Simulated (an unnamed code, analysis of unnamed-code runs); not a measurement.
# Where Be_Al puts its levels in the gap of AlP (F-43m)

Wanted: the transition levels of a substitutional impurity in AlP (F-43m), from a cell of 64 host atoms with 1 Al taken out and 1 Be put in.

Program: the unnamed code. Level of theory: place-levels on PBE runs: charge-transition levels and formation energies with image-charge correction and potential alignment at the atomic sites. Results are calculated unless marked as measured.

## Step 1: Starting point

The cell holds 64 atoms: 31 Al, 32 P and 1 Be. Cell: a = 11.014 Å, b = 11.014 Å, c = 11.014 Å, α = 90.0°, β = 90.0°, γ = 90.0°. It derives from AlP (space group F-43m). Nearest the centre at fractional (0.500, 0.500, 0.500): Be57 at 0.00 Å, P8 at 2.38 Å, P46 at 2.38 Å, P31 at 2.38 Å, P53 at 2.38 Å, Al27 at 3.89 Å, Al19 at 3.89 Å, Al12 at 3.89 Å.

Screening for the image-charge correction: ε∞ = 8.12, ε0 = 10.38, from a response run on this crystal (DFPT, PBE) at that run's own cell.

The cell's shortest repeat is 11.0 Å.

## Step 2: The runs of each charge state

A transition level is the Fermi level at which two charge states cost the same, so each charge needs its own total energy, at its own relaxed structure.

Each atom starts 0.05 Å or so off its site in a random direction: a symmetric start keeps its symmetry, and would miss off-centre moves and Jahn–Teller distortions. Forces are taken at the zone centre alone. The cell holds 1 electron more than the neutral one, with a uniform background that keeps it neutral on the whole.

The sampling was tested on the host first: at the k-points planned (1x1x1 Gamma-centred) its energy lies 0.050 eV an atom from the dense-mesh value, so the final energies take a denser sampling.

One of the inputs; charge, spin and start change from state to state.

qm1.relax_smeared/input.yaml reads:

```yaml
crystal:
  lattice:
    - [11.01445076, 0.0, 0.0]
    - [0.0, 0.0, -11.01445076]
    - [0.0, 11.01445076, 0.0]
  atoms:
    - { symbol: Al, position: [0.0, 0.0, 0.0] }
    - { symbol: Al, position: [0.0, 0.25, 0.25] }
[... 5 atom lines left out ...]
    - { symbol: P, position: [0.375, 0.375, 0.375] }
[... 3 atom lines left out ...]
    - { symbol: Al, position: [0.25, 0.25, 0.5] }
[... 6 atom lines left out ...]
    - { symbol: Al, position: [0.25, 0.5, 0.25] }
[... 7 atom lines left out ...]
    - { symbol: Al, position: [0.25, 0.5, 0.75] }
    - { symbol: Al, position: [0.25, 0.75, 0.5] }
[... 2 atom lines left out ...]
    - { symbol: P, position: [0.375, 0.625, 0.625] }
[... 2 atom lines left out ...]
    - { symbol: Al, position: [0.5, 0.25, 0.25] }
[... 3 atom lines left out ...]
    - { symbol: P, position: [0.625, 0.375, 0.125] }
[... 1 atom line left out ...]
    - { symbol: P, position: [0.875, 0.375, 0.375] }
[... 1 atom line left out ...]
    - { symbol: Al, position: [0.5, 0.25, 0.75] }
[... 1 atom line left out ...]
    - { symbol: Al, position: [0.75, 0.25, 0.5] }
[... 1 atom line left out ...]
    - { symbol: P, position: [0.625, 0.375, 0.625] }
[... 3 atom lines left out ...]
    - { symbol: Al, position: [0.5, 0.75, 0.25] }
    - { symbol: Al, position: [0.75, 0.5, 0.25] }
[... 1 atom line left out ...]
    - { symbol: P, position: [0.625, 0.625, 0.375] }
[... 3 atom lines left out ...]
    - { symbol: Be, position: [0.5, 0.5, 0.5] }
    - { symbol: Al, position: [0.5, 0.75, 0.75] }
    - { symbol: Al, position: [0.75, 0.5, 0.75] }
    - { symbol: Al, position: [0.75, 0.75, 0.5] }
[... 2 atom lines left out ...]
    - { symbol: P, position: [0.875, 0.625, 0.625] }
    - { symbol: P, position: [0.875, 0.875, 0.875] }
  host:
    repeats: [2, 2, 2]
    atoms:
      - { symbol: Al, position: [0.0, 0.0, 0.0] }
      - { symbol: Al, position: [0.0, 0.5, 0.5] }
      # ... 6 more atoms of the perfect host
total_charge: -1
basis:
  ecutwfc: 420
  xc_grid: 2
hamiltonian:
  xc: pbe
kpoints:
  mp_grid: { grid: [1, 1, 1] }
scf:
  occupations: { method: fermi_dirac, width: 0.01 }
  max_iter: 80
output:
  forces: true
  charged_corrections:
    epsilon: 8.12
    static_epsilon: 10.38
    defect_position: [0.5, 0.5, 0.5]
relax:
  f_tol: 0.01
  max_steps: 80
  random_displacement: { amplitude: 0.05, seed: 7096 }
checkpoint:
  write: "../qm1.relax_smeared.run"
  compress: false
  write_wavefunctions: true
  write_every: 100000
```

On the command line:

```console
$ dft run input.yaml --threads 4 --pin off --max-ram 8478MiB --backend cpu --events-out ev --progress --plain --runs-dir out
```

Defect states can disperse in a cell of this size, so the energy is taken again at a 2×2×2 shifted mesh, on the relaxed structure.

The run of this state that the levels use, under PBE:

qm1.point/input.yaml reads:

```yaml
crystal:
  checkpoint: "../qm1.relax_smeared.run"
  host: checkpoint
total_charge: -1
basis:
  ecutwfc: 420
  xc_grid: 2
hamiltonian:
  xc: pbe
kpoints:
  mp_grid: { grid: [2, 2, 2], shift: [0.5, 0.5, 0.5] }
scf:
  occupations: { method: fermi_dirac, width: 0.01 }
  max_iter: 80
output:
  forces: true
  eigenvalues: true
  charged_corrections:
    epsilon: 8.12
    static_epsilon: 10.38
    defect_position: [0.5, 0.5, 0.5]
  eigenstates: { localisation: true }
  populations: true
  band_densities: [{ bands: [v1, v1] }, { bands: [c1, c1] }]
  write_density: true
  write_potential: true
  volumetric_format: npy
checkpoint:
  read: "../qm1.relax_smeared.run"
  write: "../qm1.point.run"
  compress: false
  write_wavefunctions: false
  write_every: 100000
```

Relaxations under PBE at the zone centre alone; times on 4 threads of Intel Xeon Platinum 8488C (Sapphire Rapids), shared host:

| charge | moment (μB) | occupations | outcome | steps | largest displacement against the far atoms (Å) | time |
| --- | --- | --- | --- | --- | --- | --- |
| 0 | 1 | fermi-dirac | converged | 14 | 0.15 | 95 s |
| −1 | 0 | fermi-dirac | converged | 4 | 0.14 | 15 s |

Single points under PBE at a 2×2×2 shifted mesh; times on 4 threads of Intel Xeon Platinum 8488C (Sapphire Rapids), shared host:

| charge | moment (μB) | occupations | outcome | time |
| --- | --- | --- | --- | --- |
| 0 | 1 | fermi-dirac | converged | 75 s |
| −1 | 0 | fermi-dirac | converged | 40 s |

Distances (Å) from Be57 to the nearest atoms after relaxation with PBE:

| charge | moment (μB) | 1. | 2. | 3. | 4. | 5. | 6. |
| --- | --- | --- | --- | --- | --- | --- | --- |
| −1 | 0 | P 2.24 | P 2.24 | P 2.24 | P 2.24 | Al 3.84 | Al 3.84 |
| 0 | 1 | P 2.23 | P 2.23 | P 2.23 | P 2.27 | Al 3.82 | Al 3.82 |

## Step 3: Levels against the band edges, PBE

A charged cell interacts with its images and the background, and its potential has another zero than the host's. place-levels removes the first by a point-charge model, screened by the static dielectric constant since the ions have relaxed around the charge, and the second by comparing potentials at atoms far from the defect.

The host is a run of the defect-free crystal in the same cutoffs, grids and k-points, so that basis and sampling errors cancel in part in the differences. Its band edges come from a run of the primitive cell that searches the zone for them. Chemical potentials are energies per atom of Al (fcc) and Be (hcp), run with the same functional and cutoff.

levels.point.yaml reads:

```yaml
host:
  run: host.point.run
  levels_from: { run: edges.point.run }
states: [q0_M1.point.run, qm1.point.run]
geometry_from:
  q0_M1.point.run: q0_M1.relax_smeared.run
  qm1.point.run: qm1.relax_smeared.run
chemical_potentials:
  Al:
    energy: -537.508027
    dataset: <sha256 of the dataset>
  Be:
    energy: -92.76602
    dataset: <sha256 of the dataset>
epsilon: 8.12
static_epsilon: 10.38
vertical:
  - { from: qm1.point.run, to: qm1.point_neutral.run }
```

On the command line:

```console
$ dft place-levels levels.point.yaml -- --threads 4 --pin off --max-ram 8478MiB
```

Numbers of over 12 decimals in the logs are rounded to 6 here.

Output:

```text
[... repeated set-up lines and file paths are left out, and long positions are rounded to six places ...]
(0/-1) 0.097 eV above the valence edge, 1.535 eV under the conduction edge
formation energy of charge 0: +1.738 eV with the Fermi level at the valence edge
formation energy of charge -1: +1.836 eV with the Fermi level at the valence edge
vertical -1 to 0: no energy, since no alignment is typed
  the change from vertical[0].from (qm1.point.run) to vertical[0].to (qm1.point_neutral.run): by its potential at epsilon 8.12 it stands at 0.500 0.501 0.500, with an rms radius of about 6.9 Å (4.0 4.0 4.0 Å across the planes of the cell's vectors); [...]
  edges by pbe of host.levels_from (edges.point.run), its mesh sampled to repeats of 35.05 Å (the valence edge +0.144 eV and the conduction edge -0.456 eV from those of the host's own run), gap 1.632 eV; the host is sampled to repeats of 31.15 Å
  the defect's cells are sampled to repeats of 31.15 Å, like sampling
  charge 0: +0.000 eV for its dipole among its images, +0.000 omitted
  states[0] (q0_M1.point.run): levels filled in part (TS 0.008 eV): its energy is of no whole electron's
  charge -1: -40970.8141 eV with its correction of +0.241 eV, at epsilon 10.38, aligned at sites: -0.0623 eV, mean over 35 atomic sites at or beyond 5.51 Å from the defect at [0.5000, 0.5000, 0.5000], with +0.000000 for the charge's moments and without [...]
  of states[1] (qm1.point.run): how wide its charge is, is not read beside other atoms or cores, and a band state would take no correction. [...]
  of vertical[0].from (qm1.point.run): it parts from the run at its places by a charge that spreads by about 4 Å along one vector (1.9 Å or more is wide), by its potential at epsilon 8.12, taken for that of held ions (one typed too small widens it), where the [...]
  vertical[0].to (qm1.point_neutral.run): levels filled in part (TS 0.014 eV): its energy is of no whole electron's
```

Wall time 0.19 s (4 threads of Intel Xeon Platinum 8488C (Sapphire Rapids), shared host).

Levels between the charges placed, in eV above the valence top:

|  | gap (eV) | (0/−1) |
| --- | --- | --- |
| PBE | 1.63 | 0.10 |

Corrections by state:

| charge | moment (μB) | image terms and alignment (eV) | band filling (eV) | ε used | over the lowest of its charge, as the program ranks them, band filling apart (eV) |
| --- | --- | --- | --- | --- | --- |
| 0 | 1.0 | 0.000 | - | - | 0.000 |
| −1 | 0.0 | 0.241 | - | 10.38 | 0.000 |

The charged structures listed were also run neutral, and place-levels reads from each pair, by the potential or the spins, how wide the charge is by which they differ; that can be the carrier of either run.

| charge | rms radius (Å) | spread where it is widest against the cell (Å) | wide from (Å) | reading |
| --- | --- | --- | --- | --- |
| −1 | 6.9 | 3.96 | 1.91 | wide |

The neutral runs of these pairs need not share the spin of the lowest neutral state, and very wide values only mean spread over the cell.

From the program's caveats on the states, each cut to its opening words:

- charge −1: how wide its charge is, is not read beside other atoms or cores, and a band state would take no correction

The host's formation energy from the elements is -0.631 eV per atom; it sets how far the chemical potentials can move.

Limit set by the element alone; other compounds of these elements are not counted. Chemical potentials from the elements' reference states: Al 0.00 eV, P -1.26 eV, Be 0.00 eV. Formation energy by charge state (Al-rich; gap 1.63 eV):

| charge | at valence top (eV) | at conduction bottom (eV) | correction included (eV) |
| --- | --- | --- | --- |
| 0 | 1.74 | 1.74 | 0.00 |
| −1 | 1.84 | 0.20 | 0.24 |

```tsv
Fermi level (eV)	lowest formation energy (eV)
0.00	1.74
0.15	1.69
0.30	1.54
0.44	1.39
0.59	1.24
0.74	1.09
0.89	0.94
1.04	0.80
1.19	0.65
1.34	0.50
1.48	0.35
1.63	0.20
```

Limit set by the element alone; other compounds of these elements are not counted. Chemical potentials from the elements' reference states: P 0.00 eV, Al -1.26 eV, Be 0.00 eV. Formation energies (P-rich), with the Fermi level at the valence top and at the conduction bottom (gap 1.63 eV):

| charge | at valence top (eV) | at conduction bottom (eV) | correction included (eV) |
| --- | --- | --- | --- |
| 0 | 0.48 | 0.48 | 0.00 |
| −1 | 0.57 | -1.06 | 0.24 |

Fermi level (eV), lowest formation energy (eV) and a bar from the least value:
```
     0.00       0.48 ##############################
     0.15       0.43 #############################
     0.30       0.28 ##########################
     0.44       0.13 #######################
     0.59      -0.02 ####################
     0.74      -0.17 #################
     0.89      -0.32 ##############
     1.04      -0.47 ############
     1.19      -0.61 #########
     1.34      -0.76 ######
     1.48      -0.91 ###
     1.63      -1.06
```

## Step 4: The same at the relaxations' own k-points

The relaxations' own energies give the levels at their sampling, for comparison.

levels.relax_mesh.yaml reads:

```yaml
host:
  run: host.relax.run
  levels_from: { run: edges.relax.run }
states: [q0_M1.relax_smeared.run, qm1.relax_smeared.run]
chemical_potentials:
  Al:
    energy: -537.508027
    dataset: <sha256 of the dataset>
  Be:
    energy: -92.76602
    dataset: <sha256 of the dataset>
```

On the command line:

```console
$ dft place-levels levels.relax_mesh.yaml -- --threads 4 --pin off --max-ram 8478MiB
```

Output:

```text
(0/-1) 0.298 eV above the valence edge, 1.334 eV under the conduction edge
formation energy of charge 0: +1.568 eV with the Fermi level at the valence edge
formation energy of charge -1: +1.865 eV with the Fermi level at the valence edge
  edges by pbe of host.levels_from (edges.relax.run), its mesh sampled to repeats of 35.05 Å (the valence edge -0.040 eV and the conduction edge -0.013 eV from those of the host's own run), gap 1.632 eV; the host is sampled to repeats of 11.01 Å
[... the lines on each state left out ...]
```

Elapsed: 0.09 s, on 4 threads.

Levels between neighbouring charges, in eV above the valence top:

|  | gap (eV) | (0/−1) |
| --- | --- | --- |
| the zone centre alone | 1.63 | 0.30 |
| a 2×2×2 shifted mesh | 1.63 | 0.10 |

Going from the zone centre alone to a 2×2×2 shifted mesh moves the levels that carry no band-filling term by up to 0.20 eV and formation energies against the elements by up to 0.17 eV.

## Step 5: Another choice

In this try the input is made faulty on purpose, to show what that does.

Another version of the file is tried.

levels.try0.yaml is levels.point.yaml with these lines changed:

```diff
-  run: host.point.run
+  run: q0_M1.point.run
```

On the command line:

```console
$ dft place-levels levels.try0.yaml -- --threads 4 --pin off --max-ram 8478MiB
```

Output:

```text
Error: host.levels_from (edges.point.run): its edges are counted from another zero than the host's: the two are of other crystals, Al 0.484 Be 0.016 P 0.500 and Al 0.500 P 0.500: lay the levels of a run of this one's elements in its proportions (levels_from [...]
```

Elapsed: 0.08 s, on 4 threads of Intel Xeon Platinum 8488C (Sapphire Rapids), shared host.

The change: a defect cell named as host.

The command refused this file.

## Step 6: Results

| Property | Result |
| --- | --- |
| gap of the host | 1.63 eV (PBE) |
| level (0/minus 1) | 0.10 eV above the valence top |
| lowest of the charges placed, just above the valence top (0.02 eV) | 0 |
| lowest of the charges placed, just below the conduction bottom (0.02 eV) | −1 |
| lowest formation energy at mid-gap of the charges run, Al-rich | 1.02 eV |
| lowest formation energy at mid-gap of the charges run, P-rich | -0.24 eV |

Of the charges placed (−1 and 0), the lowest changes at 0.10 eV (0/−1) above the valence top, in a gap of 1.63 eV. (0/−1) lies nearer to a band edge than the share of the finite-size correction in it (0.24 eV), and that correction holds for a localised charge alone. (0/−1) lies 0.10 eV from a band edge, less than the doubt on such levels. Charges above 0 and below −1 were not placed, so these runs say nothing of levels that involve them. States placed: 0 at 1 μB; −1 at 0 μB. Other spin states or structures, where not listed, weren't placed. Be is taken at its element; compounds, which aren't counted here, bound the chemical potentials and would shift these formation energies. Going from the zone centre alone to a 2×2×2 shifted mesh moves the levels that carry no band-filling term by up to 0.20 eV and formation energies against the elements by up to 0.17 eV. Keep in mind: PBE makes the gap too small and tends to spread out bound carriers.

[Logs are printed without paths, hosts, clocks, repeated set-up lines and the standing remarks that a program may print on its own settings, such as how far it seeks lower states.]

[Hosts, paths, dates, database ids (printed as entryN), source tags and the programs' standing remarks are cut or masked in the printed files.]

[Where a table of states has a column of steps, it counts the stored structures, which are thinned; the runs took as many ionic steps or more.]

[A defect's name tells the site on which it was built; relaxed atoms can leave that site.]

[For some hosts the program warned that the k-mesh of the response run may be too coarse for force constants and the static dielectric constant; such warnings are not shown here.]
